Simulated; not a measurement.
# Starting-point dependence of the GW gap of ZnGeP2 (I-42d), part 2 of 2

Aim: G0W0 for ZnGeP2 (I-42d) on several starting functionals, at one mesh, band count and screening cutoff.

G0W0 on several functionals, plane waves, PAW. Known limits of the many-body steps: not at the basis limit; no spin-orbit coupling.

So far. Step 3 (G0W0 on PBE): Against the run with 4×4×4 mesh, 364 empty bands, screening to 100 eV, PAW set soft_1 files on LDA, the gap moves by +0.06 eV, while the start moved by +0.14 eV. Step 4 (G0W0 on HSE06): Against the run with 4×4×4 mesh, 364 empty bands, screening to 100 eV, PAW set soft_1 files on PBE, the gap moves by +0.30 eV, while the start moved by +0.76 eV.

The database entry behind the starting cell differs from later determinations by our own check (c about 0.5 % long), so it need not match the best structure at ambient conditions.

In doubt: masses and optical values from hybrid runs of this build are listed as unsure (steps 4, 5, 6), which bears on the screening that GW takes from such a start.

### 5. G0W0 on PBE0

This step: G0W0 on PBE0, plane waves, PAW; PAW set soft_1.

Input file input.yaml:

```yaml
crystal:
  lattice:
    - [-2.73, 2.73, 5.38]
    - [2.73, -2.73, 5.38]
    - [2.73, 2.73, -5.38]
  atoms:
    - { symbol: Zn, position: [0.0, 0.0, 0.0] }
    - { symbol: Zn, position: [0.75, 0.25, 0.5] }
    - { symbol: Ge, position: [0.5, 0.5, 0.0] }
    - { symbol: Ge, position: [0.25, 0.75, 0.5] }
    - { symbol: P, position: [0.375, 0.3778258651, 0.5028258651] }
    - { symbol: P, position: [0.6221741349, 0.125, 0.9971741349] }
    - { symbol: P, position: [0.875, 0.8721741349, 0.4971741349] }
    - { symbol: P, position: [0.1278258651, 0.625, 0.0028258651] }
kpoints:
  mp_grid: { grid: [4, 4, 4] }
hamiltonian:
  xc: pbe0
  pseudopotentials: { kind: paw, paw: { folder: soft_1 } }
scf:
  occupations: { method: fixed }
gw:
  n_empty_bands: 364
  ecut_chi: 100
  qp_bands: [v2, c2]
  qp_kpoints: band_edges
  screening: { model: contour_deformation }
```

Command:

```
dft run input.yaml --threads 2 --pin off --max-ram 73728MiB --backend cuda --events-out ev --progress --plain --runs-dir out --devices 1 --max-vram 13GiB
```

Numbers of over 12 decimals in the logs are rounded to 6 here.

The log of the run:

```text
GPUs: using 1 of 1 available (devices: 1).
[...]
GPU FFT provider: cuFFT
GPU libraries: cuBLAS 13.8.2, cuFFT 12.4.0, cuSOLVER 12.3.4
Crystal: 8 atoms, lattice volume = 160.386 Å³
Basis set: ecut = 420 eV, 3081 PW (Γ)
Bands: 44, of which v1, the nominal top of the filled ones, is band 36 counted from 1 (35 counted from 0)
Symmetry: 8 space group operations
[...]
k-points: 13 of 64 (time reversal used)
[...]
1    37      9.7661    -8.1023    -3.6111   -11.4861  0.8139     9.5392     9.5388  root
     1    38     10.1284   -10.1279    -3.7629   -13.8030  0.8009    10.0407    10.0406  root
[...]
12    35      4.9969   -16.8552     1.7677   -15.2242  0.7897     5.1335     5.1338  root
    12    36      4.9969   -16.8552     1.7677   -15.2242  0.7897     5.1335     5.1338  root
    12    37      9.1307    -8.6521    -3.4628   -11.9275  0.8135     8.9436     8.9432  root
    12    38      9.1307    -8.6521    -3.4628   -11.9275  0.8135     8.9436     8.9432  root
[key lines of the parts left out:]
Free energy (F): -18257.217859 eV
Fermi energy:    6.524645 eV
```

Run time: 59 s. Hardware: 1 × NVIDIA H100 80GB HBM3 (shared by 6 runs) with 2 threads of AMD EPYC 7R13 (Zen 3), shared host; peak memory 2.2 GiB; 75 s of CPU time.

This step gave:

```yaml
bands_summed: 400
rpa_eps_infinity_on_this_mesh_eigenvalues: 7.426, 7.426, 7.525
plane_waves_in_the_screening_matrix: 381
g0w0_gap_on_the_mesh: 2.274 eV
k_of_the_valence_top: 0, 0, 0
k_of_the_conduction_bottom: 0, 0, 0
starting_gap_on_the_mesh: 2.606 eV
least_direct_g0w0_gap_on_the_computed_points: 2.274 eV
```

Against the run with 4×4×4 mesh, 364 empty bands, screening to 100 eV, PAW set soft_1 files on HSE06, the gap moves by +0.16 eV, while the start moved by +0.66 eV.

### 6. G0W0 on Hartree-Fock

This step: G0W0 on Hartree-Fock, plane waves, PAW; PAW set soft_1.

input.yaml, as its differences from that of step 5:

```diff
@@ -17,3 +17,3 @@
 hamiltonian:
-  xc: pbe0
+  xc: hf
   pseudopotentials: { kind: paw, paw: { folder: soft_1 } }
```

The log of the run:

```text
GPUs: using 1 of 1 available (devices: 1).
[...]
GPU FFT provider: cuFFT
GPU libraries: cuBLAS 13.8.2, cuFFT 12.4.0, cuSOLVER 12.3.4
Crystal: 8 atoms, lattice volume = 160.386 Å³
Basis set: ecut = 420 eV, 3081 PW (Γ)
Bands: 44, of which v1, the nominal top of the filled ones, is band 36 counted from 1 (35 counted from 0)
Symmetry: 8 space group operations
[...]
k-points: 13 of 64 (time reversal used)
[...]
1    37     13.3774    -6.8396    -2.9095    -6.8585  0.8828    10.5120    10.4868  root
     1    38     14.1647    -9.0435    -3.0575    -9.0625  0.8744    11.1553    11.1263  root
[...]
12    35      3.3184   -16.6347     1.4097   -16.6142  0.8677     4.7007     4.7075  root
    12    36      3.3184   -16.6347     1.4097   -16.6142  0.8677     4.7007     4.7075  root
    12    37     12.6928    -6.3337    -2.8369    -6.3518  0.8855     9.8973     9.8740  root
    12    38     12.6928    -6.3337    -2.8369    -6.3518  0.8855     9.8973     9.8740  root
[key lines of the parts left out:]
Free energy (F): -18046.219750 eV
Fermi energy:    5.197665 eV
```

Wall time 87 s (1 × NVIDIA H100 80GB HBM3 (shared by 6 runs) with 2 threads); peak memory 2.4 GiB.

This step gave:

```
bands summed                                 : 400
RPA ε∞ on this mesh (eigenvalues)            : 3.504, 3.504, 3.524
plane waves in the screening matrix          : 381
G0W0 gap on the mesh                         : 3.501 eV
k of the valence top                         : 0, 0, 0
k of the conduction bottom                   : 0, 0, 0
starting gap on the mesh                     : 7.376 eV
least direct G0W0 gap on the computed points : 3.501 eV
```

Against the run with 4×4×4 mesh, 364 empty bands, screening to 100 eV, PAW set soft_1 files on PBE0, the gap moves by +1.23 eV, while the start moved by +4.77 eV.

### 7. Side by side

All on the 4×4×4 mesh with 364 empty bands and screening to 100 eV. Times are wall times on 1 × NVIDIA H100 80GB HBM3 (shared by 6 runs) with 2 threads of AMD EPYC 7R13 (Zen 3), shared host, good to a factor of about two.

| start | starting gap (eV) | shift (eV) | G0W0 gap (eV) | RPA ε∞ (harmonic mean) | Z (valence, conduction) | time |
| --- | --- | --- | --- | --- | --- | --- |
| LDA | 1.05 | +0.70 | 1.75 | 14.55 | 0.75, 0.77 | 25 s |
| PBE | 1.19 | +0.61 | 1.81 | 12.89 | 0.76, 0.77 | 32 s |
| HSE06 | 1.95 | +0.16 | 2.11 | 8.60 | 0.79, 0.81 | 62 s |
| PBE0 | 2.61 | −0.33 | 2.27 | 7.46 | 0.80, 0.82 | 59 s |
| Hartree-Fock | 7.38 | −3.87 | 3.50 | 3.51 | 0.87, 0.89 | 87 s |

How the two edges are built up, in eV (the quasiparticle level is the starting level plus Σx plus Σc less Vxc):

| run | edge | start | Σx | Σc | Vxc | Z | QP |
| --- | --- | --- | --- | --- | --- | --- | --- |
| LDA | valence top | 7.06 | -17.99 | 1.29 | -16.43 | 0.75 | 6.79 |
| LDA | conduction bottom | 8.18 | -9.35 | -3.65 | -13.36 | 0.77 | 8.54 |
| PBE | valence top | 7.31 | -18.13 | 1.40 | -16.29 | 0.76 | 6.88 |
| PBE | conduction bottom | 8.55 | -9.36 | -3.58 | -13.07 | 0.77 | 8.68 |
| HSE06 | valence top | 6.85 | -17.71 | 1.30 | -16.28 | 0.79 | 6.72 |
| HSE06 | conduction bottom | 8.90 | -7.27 | -3.54 | -10.75 | 0.81 | 8.83 |
| PBE0 | valence top | 6.52 | -17.73 | 1.24 | -16.61 | 0.80 | 6.65 |
| PBE0 | conduction bottom | 9.23 | -7.26 | -3.46 | -10.42 | 0.82 | 8.92 |

For a hybrid start, Vxc holds its share of exact exchange. Where G0W0 reorders the edges (LDA, PBE, HSE06 and PBE0), the two states listed lie further apart at the start than the starting gap.

### 8. Outcome

```json
{
 "G0W0@LDA": "1.75 eV (start 1.05 eV)",
 "G0W0@PBE": "1.81 eV (start 1.19 eV)",
 "G0W0@HSE06": "2.11 eV (start 1.95 eV)",
 "G0W0@PBE0": "2.27 eV (start 2.61 eV)",
 "G0W0@Hartree-Fock": "3.50 eV (start 7.38 eV)",
 "known limits": "not at the basis limit; no spin-orbit coupling"
}
```

The starting gaps span 6.32 eV and the G0W0 gaps 1.75 eV. Between LDA and Hartree-Fock, 1.75 eV of the 6.32 eV survives, 28 %. Hartree-Fock screens less than LDA (ε∞ 3.51 against 14.55). On PBE0 and Hartree-Fock the correction is negative: that start lies above its own G0W0 value. The smallest correction, +0.16 eV, is on HSE06, the start nearest to reproducing itself. Bands and cutoff are finite, so the gap is not at the basis limit. The miss can reach some tenths of an eV and take either sign; the mesh is an error of its own. The program warns that the mesh is coarse for exact exchange, which bears on the hybrid start's gap. The many-body steps are scalar-relativistic: spin-orbit coupling is not in them.

[Paths, hosts, dates, memory and timing lines, banners, echoed tables and standing remarks are left out of the program output.]

[Logs are printed without paths, hosts, clocks, repeated set-up lines and the standing remarks that a program may print on its own settings, such as how far it seeks lower states.]

[Runs of the session that timed out or met a known fault of the program may be left out.]

[Cells called generated may have been cut or substituted from an entry of the Crystallography Open Database or the Materials Project.]

[Hosts, paths, dates, database ids (printed as entryN), source tags and the programs' standing remarks are cut or masked in the printed files.]
